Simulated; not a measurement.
# The valence band of KClO2 as photoemission sees it

Wanted: projected DOS of KClO2, weighted into photoemission and X-ray emission spectra, at several levels of theory.

Program: an electronic-structure code. Level of theory: DFT, PBEsol, plane-wave PAW, default files, scalar-relativistic, in the first sound run; inputs show where later runs differ. Results are calculated unless marked as measured.

### 1. Starting point

It takes space group Cmcm (No. 63, orthorhombic). The conventional cell has a = 6.145 Å, b = 6.380 Å, c = 7.375 Å, α = 90.00°, β = 90.00°, γ = 90.00°. K has 8 O at 2.81 to 3.05 Å nearest. Cl has 2 O at 1.57 Å nearest. O has 2 Cl at 1.57 to 2.90 Å and 4 K at 2.81 to 3.05 Å nearest. Farther neighbours and most contacts between anions are not listed.

### 2. Self-consistent run, DOS and bands

First the ground state, then the DOS by atom and shell, which the cross sections turn into spectra. The DOS is taken on a denser mesh than the density.

Input file input.yaml:

```yaml
crystal:
  lattice:
    - [3.0723, -3.1899, 0.0]
    - [3.0723, 3.1899, 0.0]
    - [0.0, 0.0, 7.3755]
  atoms:
    - { symbol: K, position: [0.0, 0.0, 0.5] }
    - { symbol: K, position: [0.0, 0.0, 0.0] }
    - { symbol: Cl, position: [0.46861, 0.53139, 0.75] }
    - { symbol: Cl, position: [0.53139, 0.46861, 0.25] }
    - { symbol: O, position: [0.8816, 0.531, 0.25] }
    - { symbol: O, position: [0.1184, 0.469, 0.75] }
    - { symbol: O, position: [0.531, 0.8816, 0.75] }
    - { symbol: O, position: [0.469, 0.1184, 0.25] }
kpoints:
  mp_grid: { grid: [6, 6, 4] }
  band_path:
    path:
      - [[0.0, 0.0, 0.0], [-0.5, 0.5, 0.0], [-0.481907, 0.518093, 0.0]]
      - [[0.481907, 0.481907, 0.0], [0.0, 0.0, 0.0], [0.0, 0.0, 0.5], [0.481907, 0.481907, 0.5]]
      - [[-0.481907, 0.518093, 0.5], [-0.5, 0.5, 0.5], [-0.5, 0.5, 0.0]]
      - [[0.0, 0.0, 0.0], [0.0, 0.5, 0.0], [0.0, 0.5, 0.5]]
    npoints: 10
scf:
  occupations: { method: fermi_dirac, width: 0.02 }
  n_extra_bands: 20
hamiltonian:
  xc: pbesol
  pseudopotentials: { kind: paw }
output:
  forces: true
  stress: true
  dos:
    projected: true
    de: 0.05
    e_range: [-30, 12]
    nscf_kmesh: { grid: [10, 10, 6] }
  fatbands: true
```

Command:

```
$ dft run input.yaml --threads 2 --pin off --max-ram 4096MiB --backend cpu --events-out ev --progress --plain --runs-dir out
```

Numbers of over 12 decimals in the logs are rounded to 6 here.

Log:

```text
scf.n_extra_bands = 20 over 28 filled bands (N_el = 56.0): the run solves 48 bands
Engine: dft, aarch64-unknown-linux-gnu
Pseudopotentials: kind: paw
Pseudopotential: K, paw, valence charge 9, recommended cutoff 420 eV (normal), K.paw
Pseudopotential: Cl, paw, valence charge 7, recommended cutoff 420 eV (normal), Cl.paw
Pseudopotential: O, paw, valence charge 6, recommended cutoff 420 eV (normal), O.paw
Functional definition: PBEsol
  exchange = pbesol_x
  correlation = pbesol_c
Crystal: 8 atoms, lattice volume = 144.565 Å³
Basis set: ecut = 420 eV, 2837 PW (Γ), exchange–correlation on 60×60×100 points (8 copies of the dense FFT grid, shifted against one another)
Bands: 48, of which v1, the nominal top of the filled ones, is band 28 counted from 1 (27 counted from 0)
Symmetry: 8 space group operations
Space group: Cmcm (ITA 63), of the structure as read, at distance tolerance 5.2e-5 Å
k-points: 39 of 144
Non-local potential: K, projectors of the file, l = 0: 3, l = 1: 2, l = 2: 2
Non-local potential: Cl, projectors of the file, l = 0: 2, l = 1: 2, l = 2: 2
Non-local potential: O, projectors of the file, l = 0: 2, l = 1: 2, l = 2: 1
PAW form: soft (Blöchl's): semilocal exchange-correlation on the pseudo side does not see the compensation charge
PAW frozen core: K, regenerated for the run's functional, and the local potential with it (the file was generated under x = pbe(κ = 0.804, μ = 0.219515), c = pbe(β = 0.066725))
PAW frozen core: Cl, regenerated for the run's functional, and the local potential with it (the file was generated under x = pbe(κ = 0.804, μ = 0.219515), c = pbe(β = 0.066725))
PAW frozen core: O, regenerated for the run's functional, and the local potential with it (the file was generated under x = pbe(κ = 0.804, μ = 0.219515), c = pbe(β = 0.066725))
PAW one-centre angular grid: K, 110 points (default); XC on 64 Gauss nodes
PAW one-centre angular grid: Cl, 110 points (default); XC on 64 Gauss nodes
PAW one-centre angular grid: O, 110 points (default); XC on 64 Gauss nodes
Initial density: superposition of atomic densities (neutral atoms: chi_scale 0, normalization atom), corrected by the library's trained network
Initial wavefunctions: pseudopotential atomic-orbital guess
Functional: x = pbesol(κ = 0.804, μ = 0.123457), c = pbesol(β = 0.046)
SCF iter   1: F=—  HF=-7392.748933 eV  |F-HF|=—  |Δ(HF+E_count)|=         —  Δρ=9.14e-3  dr2=8.93e-2  ethr=1.77e-3  ⟨swp⟩=6.0  Hψ=8882  notcnv=0  defer=177
preconditioner: auto → Resta (q_TF=auto, 2.329 Å⁻¹)  ε∞=2.8  [insulator: Δε(μ)=2.141 eV  Ē_g=15.872 eV  σ=0.020 eV  W_gap=1.00  n_scr=36 (ndim 8)  ℏωp=21.4 eV  f_vac=0.079  D(μ)=0.00/eV (n_scr^D=0)  ε∞_Penn≈2.8]
SCF iter   2: F=—  HF=-7392.729031 eV  |F-HF|=—  |Δ(HF+E_count)|=   1.99e-2  Δρ=2.80e-3  dr2=7.88e-3  ethr=1.59e-4  ⟨swp⟩=2.0  Hψ=3087  notcnv=0  defer=594
SCF iter   3: F=—  HF=-7392.728000 eV  |F-HF|=—  |Δ(HF+E_count)|=   1.03e-3  Δρ=1.15e-3  dr2=1.12e-3  ethr=1.41e-5  ⟨swp⟩=2.1  Hψ=2040  notcnv=0  defer=600
SCF iter   4: F=—  HF=-7392.728286 eV  |F-HF|=—  |Δ(HF+E_count)|=   2.86e-4  Δρ=2.62e-4  dr2=7.11e-5  ethr=2.00e-6  ⟨swp⟩=2.1  Hψ=1894  notcnv=0  defer=600
SCF iter   5: F=—  HF=-7392.728402 eV  |F-HF|=—  |Δ(HF+E_count)|=   1.16e-4  Δρ=5.47e-5  dr2=4.16e-6  ethr=1.27e-7  ⟨swp⟩=2.0  Hψ=2056  notcnv=0  defer=600
SCF iter   6: F=—  HF=-7392.728407 eV  |F-HF|=—  |Δ(HF+E_count)|=   5.38e-6  Δρ=1.06e-5  dr2=1.60e-7  ethr=7.42e-9  ⟨swp⟩=2.1  Hψ=2115  notcnv=0  defer=600
SCF iter   7: F=-7392.728408 eV  HF=-7392.728408 eV  |F-HF|=1.10e-8  |Δ(HF+E_count)|=   3.35e-7  Δρ=2.45e-6  dr2=6.67e-9  ethr=1.79e-10  ⟨swp⟩=10.8  Hψ=10107  notcnv=0
SCF 1 converged in 7 iterations: F = -7392.728408 eV  dr2 = 6.67e-9
  greatest PAW one-centre occupation: 0.986 electrons in one spin orbital (limit 2), on the K atom at site 1 (counted from 0), in its partial waves of l = 0
NSCF: frozen V_eff on 94 k-points
NSCF: frozen V_eff on 124 k-points
SCF converged after 7 iterations
Free energy (F): -7392.728408 eV
Harris-Foulkes:  -7392.728408 eV  (|F-HF|=1.10e-8)
Internal energy: -7392.728408 eV  (E = F + TS)
E sigma→0 (E₀):  -7392.728408 eV
Fermi energy:    5.789673 eV
--- Per-component energies (eV) ---
  E_band       = -362.171652
  E_kinetic    = 1531.748968
  E_local      = -3329.183818  (includes V_loc(G=0)·N_el)
  E_nonlocal   = 279.640560
  E_hartree    = 1146.435080
  E_xc         = -769.109114
  E_vxc        = -942.298547  (∫ρ·V_xc dr)
  E_paw        = -3415.028208  (= ΣΔE_a)
  E_vpaw       = -194.958278  (= ΣTr[D̂ρ^β])
  E_aug_tail   = 0.009684  (compensation charges beyond the density's cutoff)
  E_ewald      = -2837.755345
  E_core_change = 0.513786  (= ΣΔE_core)
  E_smearing   = -0.000000  (= −TS)
  E_closure    = -0.000000  (closes the sum)
  Σ components = -7392.728408   (vs F -7392.728408, Δ=0.00e0)
--- Forces (eV/Å), atoms counted from 1 ---
  atom   1  K      0.00000000    -0.00000000     0.00000000
  atom   2  K      0.00000000     0.00000000    -0.00000000
  atom   3  Cl     0.00000000    -0.40672828     0.00000000
  atom   4  Cl     0.00000000     0.40672828     0.00000000
  atom   5  O      0.35702915    -0.19055307     0.00000000
  atom   6  O     -0.35702915     0.19055307     0.00000000
  atom   7  O      0.35702915     0.19055307     0.00000000
  atom   8  O     -0.35702915    -0.19055307     0.00000000
  max |Σ_I F_I| component: 5.55e-17 eV/Å
--- Stress (GPa, compression-positive) ---
        1.322309       0.000000       0.000000
        0.000000       0.501417       0.000000
        0.000000       0.000000      -0.229058
  P = ⅓ Tr σ = 0.5316 GPa (5.316 kbar)
--- Band table (eV; the first three rows and the last of 39) ---
  k-point 0: bands = [... 24 lower, 1.7682, 1.7979, 4.2074, 4.6982, 7.8357, 9.1626, 9.4358, 9.5853, ... 16 higher]
  k-point 1: bands = [... 24 lower, 1.7376, 1.7547, 4.2737, 4.6193, 8.0446, 8.9964, 9.4532, 9.5594, ... 16 higher]
  k-point 2: bands = [... 24 lower, 1.6797, 1.6797, 4.4403, 4.4403, 8.5393, 8.5393, 9.5020, 9.5020, ... 16 higher]
  k-point 38: bands = [... 24 lower, 2.0985, 2.0985, 3.8042, 3.8042, 6.9947, 6.9947, 7.0778, 7.0778, ... 16 higher]
```

The job ended after 29 s (2 threads of Arm Neoverse V2, shared host; peak memory 0.62 GiB).

The column dr2 measures how far the density is from self-consistency, as an energy; F and HF (Harris–Foulkes) agree once it is small.

Numbers from this step:

```yaml
free_energy: -7392.7284 eV
fermi_energy: 5.790 eV
symmetry_operations: 8
pressure: 0.5316 GPa
gap_on_the_k_mesh: 2.188 eV
zero_of_energy: valence-band maximum
share_of_occupied_states_in_no_projected_shell: 0.0122 of the occupied states in the window
gap_on_the_path: 2.188 eV
least_direct_gap_on_the_path: 2.922 eV
valence_top_on_path: 0 eV
```

The electronic bands at the labelled points (eV, zero at the valence-band maximum; v1 is the highest filled band, c1 the lowest empty one):

```tsv
point	v4	v3	v2	v1	c1	c2	c3	c4
Γ	-2.93	-2.90	-0.49	0.00	3.14	4.46	4.74	4.89
halfway	-2.91	-2.77	-0.74	-0.40	2.93	3.29	3.47	3.59
Y	-2.65	-2.55	-0.91	-0.78	2.19	2.34	2.38	2.39
halfway	-2.65	-2.55	-0.91	-0.78	2.19	2.34	2.38	2.39
C0	-2.65	-2.55	-0.91	-0.78	2.19	2.35	2.39	2.40
jump to Σ0	-2.65	-2.55	-0.91	-0.78	2.19	2.35	2.39	2.40
halfway	-2.75	-2.59	-0.62	-0.43	3.23	3.58	3.65	3.69
Γ	-2.93	-2.90	-0.49	0.00	3.14	4.46	4.74	4.89
halfway	-2.96	-2.94	-0.42	-0.08	3.35	4.30	4.75	4.86
Z	-3.02	-3.02	-0.26	-0.26	3.84	3.84	4.80	4.80
halfway	-2.66	-2.66	-0.57	-0.57	3.47	3.47	3.68	3.68
A0	-2.60	-2.60	-0.89	-0.89	2.30	2.30	2.39	2.39
jump to E0	-2.60	-2.60	-0.89	-0.89	2.30	2.30	2.39	2.39
halfway	-2.60	-2.60	-0.89	-0.89	2.30	2.30	2.38	2.38
T	-2.60	-2.60	-0.89	-0.89	2.30	2.30	2.38	2.38
halfway	-2.63	-2.57	-0.91	-0.83	2.22	2.35	2.36	2.39
Y	-2.65	-2.55	-0.91	-0.78	2.19	2.34	2.38	2.39
jump to Γ	-2.93	-2.90	-0.49	0.00	3.14	4.46	4.74	4.89
halfway	-2.95	-2.85	-0.56	-0.23	3.16	3.68	4.16	4.44
S	-3.01	-2.83	-0.58	-0.47	2.45	2.91	4.13	4.33
halfway	-3.00	-2.86	-0.59	-0.52	2.53	2.86	4.20	4.33
R	-2.93	-2.93	-0.58	-0.58	2.71	2.71	4.29	4.29
```

Of the projections kept (K s, Cl s, Cl p, O s, O p, not projected), the largest for each band there; the rest of the weight can lie on other orbitals:

```tsv
point	v4	v3	v2	v1	c1	c2	c3	c4
Γ	O p 0.96	O p 0.97	O p 0.61	O p 0.61	K s 0.44	O p 0.44	Cl p 0.48	Cl p 0.48
Y	O p 0.94	O p 0.94	O p 0.67	O p 0.58	Cl p 0.50	O p 0.36	Cl p 0.49	O p 0.40
C0	O p 0.94	O p 0.94	O p 0.67	O p 0.58	Cl p 0.50	O p 0.36	Cl p 0.47	O p 0.38
Σ0	O p 0.94	O p 0.94	O p 0.67	O p 0.58	Cl p 0.50	O p 0.36	Cl p 0.47	O p 0.38
Γ	O p 0.96	O p 0.97	O p 0.61	O p 0.61	K s 0.44	O p 0.44	Cl p 0.48	Cl p 0.48
Z	O p 0.96	O p 0.96	O p 0.62	O p 0.62	K s 0.28	K s 0.28	Cl p 0.48	Cl p 0.48
```

The DOS has structure finer than the step of the table below, so its rows give means over 1 eV, whole bins alone (the curve runs from -24.9 to 9.32 eV). Peaks (eV: height): total -23.3: 20.1, -19.9: 29.4, -12.9: 49.5, -3.1: 15.8; O 2p -3.4: 12.8, -3.1: 15.2, -2.9: 11.6, -0.6: 6.68; K 3p -12.9: 48.2; Cl 3p -19.9: 6.20, -8.1: 3.72, -6.9: 5.81, -6.6: 4.68; O 2s -23.3: 8.28, -19.9: 21.6, -13.5: 3.02.

* holds the states left over by the projection beside any projected weight of its own. DOS against E, zero at the valence-band maximum; means over each step; 7 of 8 lines; values in states/eV/cell:

```tsv
E (eV)	total	O 2p	K 3p	Cl 3p	O 2s	K 4p*	Cl 3s
-24	0	0	0	0	0	0	0
-23	4.00	0.378	0.00252	0.199	1.63	0	1.66
-22	0	0	0	0	0	0	0
-21	0	0	0	0	0	0	0
-20	4.00	0.139	0.00747	0.841	2.95	0	4.2e-4
-19	0	0	0	0	0	0	0
-18	0	0	0	0	0	0	0
-17	0	0	0	0	0	0	0
-16	0	0	0	0	0	0	0
-15	0	0	0	0	0	0	0
-14	2.13	0.180	0.355	0.174	0.721	0	0.681
-13	13.8	0.275	11.5	0.220	0.967	0	0.879
-12	0.0354	7.7e-4	0.0194	0.00170	0.00727	0	0.00625
-11	0	0	0	0	0	0	0
-10	0	0	0	0	0	0	0
-9	0	0	0	0	0	0	0
-8	3.98	1.94	0	1.33	0.541	0.0774	0.0259
-7	7.90	3.20	0	3.91	0.517	0.139	0.0809
-6	0.118	0.0435	0	0.0723	6.2e-5	0.00154	4.7e-5
-5	0	0	0	0	0	0	0
-4	1.58	1.33	0	0.0568	0.00591	0.0652	0.0467
-3	10.4	9.60	0	0.185	0.0175	0.371	0.122
-2	0.0440	0.0411	0	0.00119	1.3e-4	0.00113	3.5e-4
-1	2.70	1.68	0	0.913	9.2e-4	0.0854	1.0e-4
0	1.30	0.794	0	0.468	4.0e-4	0.0330	7.5e-5
1	0	0	0	0	0	0	0
2	0.575	0.194	0	0.235	0.0393	0.0642	0.0213
3	3.91	1.30	0	1.45	0.260	0.481	0.163
4	3.25	1.09	0	1.24	0.142	0.531	0.109
5	1.50	0.317	0	0.208	0.0159	0.566	0.0786
6	3.07	0.226	0	0.0689	0.0240	1.67	0.0558
7	6.29	0.173	0	0.0669	0.0227	5.13	0.0149
8	6.21	0.140	0	0.0402	0.00923	5.67	0.0118
```

This run's widths, added to any smearing of the DOS itself: Gaussian 0.2 eV, Lorentzian 0.1 eV plus 0.05 an eV of depth. Intensity against binding energy, zero at the valence-band maximum; values in % of the maximum within 13 eV:

```tsv
binding energy (eV)	40.8 eV	150 eV	1486.7 eV	5414.7 eV
-1	0.594	0.645	0.269	0.270
0	4.69	4.84	1.54	1.15
1	8.93	8.81	2.59	1.88
2	5.02	3.99	0.842	0.744
3	95.5	68.9	8.99	6.09
4	11.3	8.88	1.97	2.09
5	2.49	2.77	1.17	1.18
6	4.40	6.30	3.12	2.93
7	34.5	50.4	25.0	23.6
8	23.1	30.6	15.0	15.2
9	2.59	4.33	2.73	2.88
10	1.19	3.23	2.72	2.95
11	1.24	5.44	5.24	5.62
12	3.43	20.6	20.6	21.2
13	14.4	90.3	91.2	94.5
14	5.05	22.1	24.9	35.0
15	1.15	5.27	5.62	7.23
16	0.626	2.71	2.81	3.55
17	0.536	2.18	2.20	2.85
18	0.717	2.81	2.78	3.66
19	1.88	7.37	7.08	9.26
20	5.59	22.0	20.9	27.1
21	1.56	5.86	5.98	8.55
22	1.40	4.66	5.67	9.77
23	4.30	13.3	18.0	33.7
24	2.64	8.20	11.0	20.7
```

Maxima picked by a test of local sharpness, so broad peaks and shoulders can be missing; peaks within 0.45 eV of a curve's cut are left out. Valence peaks, by row:

```tsv
photon energy (eV)	binding energy (eV)	height (% of the maximum within 13 eV)	main shell	its share (%)
40.8	23.31	5.287	O 2s	41.85
40.8	19.86	5.824	O 2s	76.16
40.8	12.86	15.4	K 3p	71.92
40.8	7.008	34.71	O 2p	87.86
40.8	3.158	100	O 2p	99.63
40.8	0.6075	44.68	O 2p	95.95
150	23.31	16.35	O 2s	56.87
150	19.86	22.97	O 2s	81.14
150	12.86	100	K 3p	88.1
150	7.008	50.72	Cl 3p	44.34
150	3.158	72.45	O 2p	96.86
150	0.6075	45.27	O 2p	66.71
1487	23.31	22.16	Cl 3s	54.04
1487	19.86	21.76	O 2s	86.11
1487	12.86	100	K 3p	85.18
1487	7.008	25.1	Cl 3p	61.2
1487	3.357	11.25	O 2p	56.92
1487	0.5575	13.49	Cl 3p	75.15
5415	23.31	41.71	Cl 3s	68.33
5415	19.86	28.17	O 2s	89.06
5415	12.86	100	K 3p	72.91
5415	7.008	23.77	Cl 3p	48.96
5415	3.408	11.77	Cl 3s	63.84
5415	0.5575	9.292	Cl 3p	82.67
```

The intensity has structure finer than the step of the table below, so its rows give means over 1 eV, whole bins alone (the curve runs from -24.9 to 1.42 eV). Peaks (eV: height): Cl K-beta -19.9: 14.4, -7.1: 99.9, -0.6: 39.9; Cl K-beta, E along x -19.9: 41.5, -7.7: 53.9; Cl K-beta, E along y -13.4: 20.4, -7.3: 97.9; Cl K-beta, E along z -6.9: 168, -0.6: 117; Cl L2,3 -23.3: 90.5, -13.5: 99.8, -3.4: 17.3.

Shapes are the site's partial DOS without matrix elements, which overweights lines from ligand s bands. Intensity against emission energy less the core level's binding energy, zero at the valence-band maximum; means over each step; 7 of 9 lines; values in % of the unpolarised maximum:

```tsv
emission energy less the core level's binding energy (eV)	Cl K-beta	Cl K-beta, E along x	Cl K-beta, E along y	Cl K-beta, E along z	Cl L2,3	O K	O K, E along x
-24	3.01	1.95	6.82	0.245	57.4	1.38	2.83
-23	3.95	3.32	8.26	0.275	75.3	1.80	3.68
-22	3.73	6.90	3.99	0.308	25.2	0.737	1.43
-21	7.07	18.9	1.94	0.351	8.68	0.552	0.924
-20	13.4	38.3	1.40	0.404	4.57	0.919	1.41
-19	8.62	24.2	1.20	0.471	3.16	0.550	0.833
-18	3.49	8.68	1.24	0.558	2.75	0.269	0.392
-17	2.09	4.02	1.58	0.674	3.11	0.238	0.334
-16	1.93	2.43	2.51	0.835	4.92	0.299	0.414
-15	2.87	1.80	5.72	1.08	14.2	0.593	0.847
-14	6.26	1.66	15.5	1.56	66.7	2.04	3.02
-13	7.34	1.76	17.9	2.34	77.3	2.62	3.66
-12	4.62	1.89	9.19	2.79	22.5	1.14	1.48
-11	4.11	2.58	5.88	3.89	5.68	0.806	1.09
-10	6.70	4.98	8.36	6.75	2.76	1.30	1.87
-9	18.6	16.4	23.9	15.6	2.17	4.81	7.68
-8	59.7	46.7	72.6	59.9	4.75	21.8	35.4
-7	92.8	40.1	87.0	151	7.83	29.6	40.8
-6	41.3	12.9	32.1	79.1	2.41	9.40	10.0
-5	11.6	4.45	10.3	19.9	1.27	4.62	3.53
-4	8.19	3.90	11.2	9.51	8.33	34.3	15.8
-3	8.59	5.77	11.7	8.33	11.8	85.3	60.5
-2	8.09	3.04	4.10	17.1	1.77	19.3	20.3
-1	28.4	1.06	1.91	82.3	0.482	19.3	2.00
0	24.4	0.652	1.24	71.3	0.333	14.4	0.818
```

Sums over each group's atoms; left-over states aren't shared out by site. Site centres, by row:

```tsv
group	element	shell	occupied states	centre of occupied part (eV)	centre up to the window's top (eV)
K1	K	4s	0.4822	-10.66	3.971
K1	K	3p	11.84	-12.87	-12.87
Cl3	Cl	3s	3.498	-17.42	-14.9
Cl3	Cl	3p	8.366	-7.933	-4.629
O5	O	2s	7.354	-17.3	-15.92
O5	O	2p	19.61	-4.665	-3.315
```

Recipe: projected DOS times atomic cross section and asymmetry factor (unpolarised light, 54.7° from the beam), occupied states only, Fermi edge at 77 K, a Lorentzian width of 0.1 eV growing by 0.05 eV per eV of binding energy, and a resolution of 0.2 eV. Curves are cut 10 eV under the photon energy, above any shell that the free atom's threshold puts out of reach, or at the lower edge of the window: 24.9 eV at 40.8 eV, 24.9 eV at 150 eV, 24.9 eV at 1486.7 eV and 24.9 eV at 5414.7 eV. A star in tables and legends marks shells that hold the states left over by the projection (1.2 % of the filled ones), a stand-in for orbitals that the files don't project on. Matrix elements of the solid and inelastic losses aren't modelled, nor non-dipole terms, which matter above 3 keV.

How the area divides among the shells (%):

```tsv
shell	40.8 eV	150 eV	1486.7 eV	5414.7 eV
K 3p	6.0	28.3	38.4	27.1
Cl 3s	1.7	4.8	17.0	33.3
Cl 3p	2.6	13.2	12.6	7.9
O 2s	7.6	19.1	27.0	29.8
O 2p	82.1	34.5	4.9	1.5
```

Cross sections used, in Mb an electron:

```tsv
shell	40.8 eV	150 eV	1486.7 eV	5414.7 eV
K 3p	0.19	0.13	8.2e-4	1.4e-5
Cl 3s	0.19	0.079	0.0012	5.8e-5
Cl 3p	0.12	0.088	3.8e-4	5.6e-6
O 2s	0.40	0.15	9.4e-4	2.4e-5
O 2p	1.6	0.098	6.3e-5	4.6e-7
```

At this level the gap is 2.19 eV on the path.

(Continued in part 2 of 3.)

[Logs are printed without paths, hosts, clocks, repeated set-up lines and the standing remarks that a program may print on its own settings, such as how far it seeks lower states.]

[Hosts, paths, dates, database ids (printed as entryN), source tags and the programs' standing remarks are cut or masked in the printed files.]

[Maps of the electrostatic potential energy from the program leave out the sawtooth potential of an applied field or a dipole correction, so their vacuum need not be flat; work functions include it.]

[Peak lists hold at most the 14 tallest peaks of each spectrum; further lines can be left out.]
